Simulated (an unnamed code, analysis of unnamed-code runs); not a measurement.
# Mg2TiO4 (Imma), V_Mg hop (3.5 Å): attempt frequency at charge −2

Aim: the prefactor of a hop in Mg2TiO4 (Imma) (V_Mg hop (3.5 Å), charge −2) from the modes of the moving atom at the start and at the top of a path found beforehand. Model: a cell of 56 host atoms with 1 Mg taken out.

Calculated with the unnamed code; plane-wave PAW DFT, PBEsol; finite-difference force constants of the moving atom alone.

### Step 1. The structure

The cell holds 55 atoms: 15 Mg, 8 Ti and 32 O. Cell: a = 8.408 Å, b = 8.408 Å, c = 8.478 Å, α = 90.0°, β = 90.0°, γ = 89.7°. It derives from Mg2TiO4 (space group Imma). Nearest the centre at fractional (0.938, 0.562, 0.307): O50 at 1.12 Å, Mg13 at 1.78 Å, O39 at 2.35 Å, O55 at 2.40 Å, O31 at 2.45 Å, Ti21 at 2.62 Å, Ti19 at 2.66 Å, Mg8 at 2.66 Å. The cell carries charge −2.

The cell's shortest repeat is 8.4 Å.

### Step 2. Vibrations of the moving atom at the start point

Harmonic transition-state theory takes the prefactor from the modes at the minimum and at the top. Only the moving atom is displaced, by 0.02 Å, which takes six displaced runs and a reference; the host's atoms are held.

Contents of qm2.start.modes/input.yaml:

```yaml
crystal:
  lattice:
    - [5.93160526, 5.95895149, 0.0]
    - [-5.93160526, 5.95895149, 0.0]
    - [0.0, 0.0, 8.47824647]
  atoms:
    - { symbol: Mg, position: [0.36908866, 0.37482079, 0.13466152] }
    - { symbol: Mg, position: [0.37513414, 0.87438209, 0.63354454] }
    - { symbol: Mg, position: [0.87596349, 0.37360861, 0.64366056] }
    - { symbol: Mg, position: [0.87485047, 0.88045283, 0.13462213] }
    - { symbol: Mg, position: [0.24986762, -5.586e-05, 0.2502683] }
    - { symbol: Mg, position: [0.24982225, 0.49991287, 0.7502463] }
    - { symbol: Mg, position: [0.74983341, -6.865e-05, 0.75026962] }
    - { symbol: Mg, position: [-0.005493, 0.25527257, 0.25281023] }
    - { symbol: Mg, position: [-0.00123192, 0.7488562, 0.75027593] }
    - { symbol: Mg, position: [0.5009141, 0.25100512, 0.75024488] }
    - { symbol: Mg, position: [0.50519597, 0.7445828, 0.24769154] }
    - { symbol: Mg, position: [0.12453896, 0.12546749, 0.86699586] }
    - { symbol: Mg, position: [0.13058452, 0.62506512, 0.36585559] }
    - { symbol: Mg, position: [0.62486429, 0.11939862, 0.36590798] }
    - { symbol: Mg, position: [0.62369777, 0.6262084, 0.85682656] }
    - { symbol: Ti, position: [0.24910139, 0.25284178, 0.50090057] }
    - { symbol: Ti, position: [0.25041735, 0.74697707, -0.00036082] }
    - { symbol: Ti, position: [0.74594187, 0.26026108, 0.00841835] }
    - { symbol: Ti, position: [0.75354816, 0.73958672, 0.49212466] }
    - { symbol: Ti, position: [-0.00327426, 0.00044631, 0.50082015] }
    - { symbol: Ti, position: [-0.01044636, 0.5036062, 0.00835424] }
    - { symbol: Ti, position: [0.50293762, -0.00077308, -0.00030862] }
    - { symbol: Ti, position: [0.51008465, 0.49608012, 0.49215128] }
    - { symbol: O, position: [0.01154665, 0.23826811, 0.49941879] }
    - { symbol: O, position: [0.01209791, 0.74038403, 0.99882705] }
    - { symbol: O, position: [0.50934769, 0.23765281, 0.99880185] }
    - { symbol: O, position: [0.5140216, 0.73581451, 0.49757244] }
    - { symbol: O, position: [0.23740725, 0.01243872, 0.49776592] }
    - { symbol: O, position: [0.24120685, 0.5168021, 0.99483171] }
    - { symbol: O, position: [0.73302644, 0.00851102, 0.99472794] }
    - { symbol: O, position: [0.73631016, 0.5135043, 0.51047458] }
    - { symbol: O, position: [0.00868606, 0.00864477, 0.27412023] }
    - { symbol: O, position: [0.01092985, 0.50855692, 0.77344154] }
    - { symbol: O, position: [0.50411194, 0.00691937, 0.77281807] }
    - { symbol: O, position: [0.48784959, 0.50734154, 0.27907735] }
    - { symbol: O, position: [0.24104281, 0.24103785, 0.27405505] }
    - { symbol: O, position: [0.24269141, 0.745445, 0.77267516] }
    - { symbol: O, position: [0.74105704, 0.23874783, 0.77333018] }
    - { symbol: O, position: [0.7424499, 0.7618566, 0.27908296] }
    - { symbol: O, position: [0.25700281, 0.25437528, 0.72783796] }
    - { symbol: O, position: [0.25866811, 0.75883259, 0.22646916] }
    - { symbol: O, position: [0.75727624, 0.23798952, 0.22142472] }
    - { symbol: O, position: [0.75863185, 0.76108522, 0.72720137] }
    - { symbol: O, position: [0.25848943, 0.48305638, 0.50566392] }
    - { symbol: O, position: [0.26226449, 0.98738459, 0.00275788] }
    - { symbol: O, position: [0.76330425, 0.48632873, -0.00990988] }
    - { symbol: O, position: [0.76666172, 0.9913528, 0.50581032] }
    - { symbol: O, position: [0.48867228, 0.49130803, 0.72707148] }
    - { symbol: O, position: [0.4910181, 0.99122517, 0.22640221] }
    - { symbol: O, position: [1.01185596, 0.49255259, 0.22144329] }
    - { symbol: O, position: [0.99555527, 0.99296274, 0.72770449] }
    - { symbol: O, position: [0.48760877, 0.2594714, 0.5017] }
    - { symbol: O, position: [0.48815811, 0.76159032, 0.00108021] }
    - { symbol: O, position: [0.98569688, 0.26409016, 0.00293908] }
    - { symbol: O, position: [0.99031962, 0.76221718, 0.50170684] }
  symmetry: { detect: false }
total_charge: -2
basis:
  ecutwfc: 420
  xc_grid: 2
hamiltonian:
  xc: pbesol
kpoints:
  mp_grid: { grid: [1, 1, 1], shift: [0.25, 0.25, 0.25] }
scf:
  occupations: { method: fixed }
  max_iter: 150
phonons:
  supercell: [1, 1, 1]
  displaced_sites: [12]
  amplitude: 0.02
```

Started as:

```bash
$ dft run input.yaml --threads 4 --pin off --max-ram 14131MiB --backend cpu --events-out ev --progress --plain --runs-dir out
```

Numbers of over 12 decimals in the logs are rounded to 6 here.

Log:

```text
[... repeated set-up lines and file paths are left out, and long positions are rounded to six places ...]
Engine: dft, aarch64-unknown-linux-gnu
Pseudopotentials: kind: paw
Pseudopotential: Mg, paw, valence charge 10, recommended cutoff 420 eV (normal), Mg.paw
Pseudopotential: Ti, paw, valence charge 12, recommended cutoff 420 eV (normal), Ti.paw
Pseudopotential: O, paw, valence charge 6, recommended cutoff 420 eV (normal), O.paw
Functional definition: PBEsol
  exchange = pbesol_x
  correlation = pbesol_c
Crystal: 55 atoms, lattice volume = 599.347 Å³
Basis set: ecut = 420 eV, 11701 PW (Γ), exchange–correlation on 120×120×120 points (8 copies of the dense FFT grid, shifted against one another)
Bands: 275, of which v1, the nominal top of the filled ones, is band 220 counted from 1 (219 counted from 0)
Symmetry: 1 space group operations
k-points: 1
Non-local potential: Mg, projectors of the file, l = 0: 3, l = 1: 2, l = 2: 1
Non-local potential: Ti, projectors of the file, l = 0: 3, l = 1: 2, l = 2: 3, l = 3: 1
Non-local potential: O, projectors of the file, l = 0: 2, l = 1: 2, l = 2: 1
PAW form: soft (Blöchl's): semilocal exchange-correlation on the pseudo side does not see the compensation charge
PAW frozen core: Mg, regenerated for the run's functional, and the local potential with it (the file was generated under x = pbe(κ = 0.804, μ = 0.219515), c = pbe(β = 0.066725))
PAW frozen core: Ti, regenerated for the run's functional, and the local potential with it (the file was generated under x = pbe(κ = 0.804, μ = 0.219515), c = pbe(β = 0.066725))
PAW frozen core: O, regenerated for the run's functional, and the local potential with it (the file was generated under x = pbe(κ = 0.804, μ = 0.219515), c = pbe(β = 0.066725))
PAW one-centre angular grid: Mg, 110 points (default); XC on 64 Gauss nodes
PAW one-centre angular grid: Ti, 590 points (default); XC on 64 Gauss nodes
PAW one-centre angular grid: O, 110 points (default); XC on 64 Gauss nodes
Initial density: superposition of atomic densities (neutral atoms scaled as one to the charged cell's electrons: chi_scale 0, normalization atom), corrected by the library's trained network
Initial wavefunctions: pseudopotential atomic-orbital guess
Functional: x = pbesol(κ = 0.804, μ = 0.123457), c = pbesol(β = 0.046)
SCF iter   1: F=—  HF=-66479.426600 eV  |F-HF|=—  |Δ(HF+E_count)|=         —  Δρ=2.09e-2  dr2=1.81e0  ethr=1.77e-3  ⟨swp⟩=4.0  Hψ=952  notcnv=0  defer=51
preconditioner: auto → Resta (q_TF=auto, 2.591 Å⁻¹)  ε∞=5.6  [insulator: Δε(μ)=2.994 eV  Ē_g=11.343 eV  n_scr=178 (ndim 8)  ℏωp=24.3 eV  f_vac=0.050  ε∞_Penn≈5.6]
SCF iter   2: F=—  HF=-66478.824944 eV  |F-HF|=—  |Δ(HF+E_count)|=   6.02e-1  Δρ=6.72e-3  dr2=2.53e-1  ethr=4.11e-4  ⟨swp⟩=2.0  Hψ=415  notcnv=0  defer=51
SCF iter   3: F=—  HF=-66478.766128 eV  |F-HF|=—  |Δ(HF+E_count)|=   5.88e-2  Δρ=3.45e-3  dr2=8.52e-2  ethr=5.74e-5  ⟨swp⟩=3.0  Hψ=425  notcnv=0  defer=53
SCF iter   4: F=—  HF=-66478.753149 eV  |F-HF|=—  |Δ(HF+E_count)|=   1.30e-2  Δρ=1.45e-3  dr2=1.56e-2  ethr=1.94e-5  ⟨swp⟩=2.0  Hψ=322  notcnv=0  defer=53
SCF iter   5: F=—  HF=-66478.750820 eV  |F-HF|=—  |Δ(HF+E_count)|=   2.33e-3  Δρ=6.50e-4  dr2=2.73e-3  ethr=3.55e-6  ⟨swp⟩=2.0  Hψ=322  notcnv=0  defer=53
SCF iter   6: F=—  HF=-66478.750521 eV  |F-HF|=—  |Δ(HF+E_count)|=   2.99e-4  Δρ=2.69e-4  dr2=5.22e-4  ethr=6.21e-7  ⟨swp⟩=2.0  Hψ=342  notcnv=0  defer=53
SCF iter   7: F=—  HF=-66478.750563 eV  |F-HF|=—  |Δ(HF+E_count)|=   4.28e-5  Δρ=1.31e-4  dr2=1.25e-4  ethr=1.19e-7  ⟨swp⟩=2.0  Hψ=378  notcnv=0  defer=51
SCF iter   8: F=—  HF=-66478.750553 eV  |F-HF|=—  |Δ(HF+E_count)|=   1.09e-5  Δρ=4.89e-5  dr2=2.04e-5  ethr=2.85e-8  ⟨swp⟩=2.0  Hψ=324  notcnv=0  defer=51
SCF iter   9: F=—  HF=-66478.749279 eV  |F-HF|=—  |Δ(HF+E_count)|=   1.27e-3  Δρ=1.99e-5  dr2=2.94e-6  ethr=4.65e-9  ⟨swp⟩=2.0  Hψ=487  notcnv=0  defer=51
SCF iter  10: F=—  HF=-66478.749282 eV  |F-HF|=—  |Δ(HF+E_count)|=   2.19e-6  Δρ=1.05e-5  dr2=7.85e-7  ethr=6.68e-10  ⟨swp⟩=2.0  Hψ=349  notcnv=0  defer=51
[...]
SCF 1 converged in 15 iterations: F = -66478.749282 eV  dr2 = 4.29e-10
  greatest PAW one-centre occupation: 1.000 electrons in one spin orbital (limit 2), on the Mg atom at site 5 (counted from 0), in its partial waves of l = 0
Initial density: handed on by an earlier stage of this run
Initial wavefunctions: those handed on with the density
[...]
SCF 2 converged in 11 iterations: F = -66478.747406 eV  dr2 = 3.91e-11
[...]
SCF 3 converged in 8 iterations: F = -66478.747364 eV  dr2 = 3.16e-11
[...]
SCF 4 converged in 12 iterations: F = -66478.746851 eV  dr2 = 6.30e-11
[...]
SCF 5 converged in 8 iterations: F = -66478.746897 eV  dr2 = 2.96e-11
[...]
SCF iter  11: F=—  HF=-66478.746883 eV  |F-HF|=—  |Δ(HF+E_count)|=  4.37e-11  Δρ=1.26e-7  dr2=1.11e-10  ethr=1.00e-12  ⟨swp⟩=1.0  Hψ=224  notcnv=0  defer=11
SCF iter  12: F=-66478.746883 eV  HF=-66478.746883 eV  |F-HF|=2.91e-11  |Δ(HF+E_count)|=  4.37e-11  Δρ=9.16e-8  dr2=5.43e-11  ethr=1.00e-12  ⟨swp⟩=4.0  Hψ=745  notcnv=0
SCF 6 converged in 12 iterations: F = -66478.746883 eV  dr2 = 5.43e-11
iter 1 solved again at ethr=7.65e-10 eV; its pass at ethr=3.10e-3 eV (dr2=3.37e-6 eV) is discarded
SCF iter   1: F=—  HF=-66478.748008 eV  |F-HF|=—  |Δ(HF+E_count)|=         —  Δρ=6.92e-5  dr2=4.32e-6  ethr=7.65e-10  ⟨swp⟩=3.0  Hψ=922  notcnv=0  defer=23
SCF iter   2: F=—  HF=-66478.746796 eV  |F-HF|=—  |Δ(HF+E_count)|=   1.21e-3  Δρ=3.62e-5  dr2=1.23e-6  ethr=7.65e-10  ⟨swp⟩=2.0  Hψ=439  notcnv=0  defer=23
SCF iter   3: F=—  HF=-66478.746798 eV  |F-HF|=—  |Δ(HF+E_count)|=   1.50e-6  Δρ=1.02e-5  dr2=4.11e-7  ethr=2.79e-10  ⟨swp⟩=2.0  Hψ=439  notcnv=0  defer=23
SCF iter   4: F=—  HF=-66478.746798 eV  |F-HF|=—  |Δ(HF+E_count)|=   3.91e-8  Δρ=2.50e-6  dr2=2.59e-8  ethr=9.34e-11  ⟨swp⟩=2.0  Hψ=439  notcnv=0  defer=23
SCF iter   5: F=—  HF=-66478.746798 eV  |F-HF|=—  |Δ(HF+E_count)|=  2.91e-11  Δρ=1.40e-6  dr2=4.54e-9  ethr=5.88e-12  ⟨swp⟩=2.0  Hψ=439  notcnv=0  defer=23
SCF iter   6: F=—  HF=-66478.746798 eV  |F-HF|=—  |Δ(HF+E_count)|=   2.47e-9  Δρ=6.51e-7  dr2=1.77e-9  ethr=1.03e-12  ⟨swp⟩=2.0  Hψ=439  notcnv=0  defer=23
SCF iter   7: F=-66478.746798 eV  HF=-66478.746798 eV  |F-HF|=2.91e-11  |Δ(HF+E_count)|=  1.89e-10  Δρ=1.28e-7  dr2=9.18e-11  ethr=1.00e-12  ⟨swp⟩=3.0  Hψ=955  notcnv=0
SCF 7 converged in 7 iterations: F = -66478.746798 eV  dr2 = 9.18e-11
SCF converged after 15 iterations
Free energy (F): -66478.749282 eV
Harris-Foulkes:  -66478.749282 eV  (|F-HF|=2.04e-10)
Internal energy: -66478.749282 eV  (E = F + TS)
E sigma→0 (E₀):  -66478.749282 eV
Fermi energy:    6.826240 eV
--- Per-component energies (eV) ---
  E_band       = -6527.012573
  E_kinetic    = 8999.255330
  E_local      = -41586.280461  (includes V_loc(G=0)·N_el)
  E_nonlocal   = 3014.994545
  E_hartree    = 15250.402772
  E_xc         = -3590.751469
  E_vxc        = -4595.687385  (∫ρ·V_xc dr)
  E_paw        = -17249.186746  (= ΣΔE_a)
  E_vpaw       = -2860.179706  (= ΣTr[D̂ρ^β])
  E_aug_tail   = 0.080391  (compensation charges beyond the density's cutoff)
  E_ewald      = -31320.390865
  E_core_change = 3.127222  (= ΣΔE_core)
  E_smearing   = -0.000000  (= −TS)
  E_closure    = 0.000000  (closes the sum)
  E_deformation_potential = -33.233973  (in the stress; not in F)
  Σ components = -66478.749282   (vs F -66478.749282, Δ=0.00e0)
--- Forces (eV/Å), atoms counted from 1 ---
  atom   1  Mg     0.00017096     0.00167235    -0.00095494
  atom   2  Mg    -0.00164907     0.00012055    -0.00218334
  [... 1 atom left out ...]
  atom   4  Mg     0.00089117    -0.00532368     0.00116089
  [... 3 atoms left out ...]
  atom   8  Mg    -0.00484411     0.00058616     0.00120333
  [... 4 atoms left out ...]
  atom  13  Mg     0.00098741    -0.00105989     0.00169918
  [... 5 atoms left out ...]
  atom  19  Ti    -0.00422256     0.00098497    -0.00843892
  [... 1 atom left out ...]
  atom  21  Ti     0.00272271     0.00409743     0.00232255
  [... 3 atoms left out ...]
  atom  25  O     -0.00139911     0.00196958    -0.00065256
  [... 5 atoms left out ...]
  atom  31  O     -0.00032046     0.00098624     0.00114055
  [... 7 atoms left out ...]
  atom  39  O     -0.00116600     0.00273873     0.00081673
  [... 10 atoms left out ...]
  atom  50  O      0.00047040    -0.00240535    -0.00160285
  [... 4 atoms left out ...]
  atom  55  O     -0.00000223     0.00107047     0.00087209
  max |Σ_I F_I| component: 1.72e-6 eV/Å
--- Band table (eV) ---
  k-point 0: bands = ["-65.4248", "-65.4245", "-65.3921", "-65.3918", [... 267 left out ...] "15.8492", "15.8629", "15.9686", "16.1489"]
--- Phonons: 6 displaced members + reference (amplitude 0.02 Å, Σ member SCF iterations 58) ---
  symmetry images taken by strict's conditions (phonons.symmetry_images: auto; settled by no image being taken that strict refuses)
  force constants formed among 1 of 55 sites (Mg 12); the other 54 at rest. The modes move the named sites alone.
  the frequencies, the zero-point energy and the sums are of the block with the acoustic sum rule laid on its rows. Row sums over every site: 9.2e-5 eV/Å² at the most
  transpose residual: 2.3e-4 eV/Å²
  largest component of a force at the reference: 1.7e-3 eV/Å on a named site, 8.4e-3 eV/Å on a site at rest
  frequencies among the named sites at Γ of the cell (cm⁻¹): 322.16 365.06 374.77
  unstable modes among the named sites: 0
  frequencies as built, with no sum rule (cm⁻¹): 322.16 365.06 374.77
  zero-point energy: 0.065835 eV/cell   skipped modes (ω ≤ 0): 0
  not written: the harmonic force-constant file, the file of eigenvectors (these modes' are written with the force constants), the density of states and the dispersion, which are of every site
```

Run time: 76 s. Hardware: 4 threads of Arm Neoverse V1, shared host; peak memory 1.2 GiB; 4.8 min of CPU time.

The column dr2 measures how far the density is from self-consistency, as an energy; F and HF (Harris–Foulkes) agree once it is small.

Read from the output:

- free energy: -66478.7493 eV
- frequencies of moving atom: 322.2, 365.1, 374.8 cm⁻¹ (negative: imaginary)

The three modes are 322, 365 and 375 cm⁻¹: all real, a minimum for this atom with the others held.

[end of part 1 of 2]

[Logs are printed without paths, hosts, clocks, repeated set-up lines and the standing remarks that a program may print on its own settings, such as how far it seeks lower states.]

[Hosts, paths, dates, database ids (printed as entryN), source tags and the programs' standing remarks are cut or masked in the printed files.]
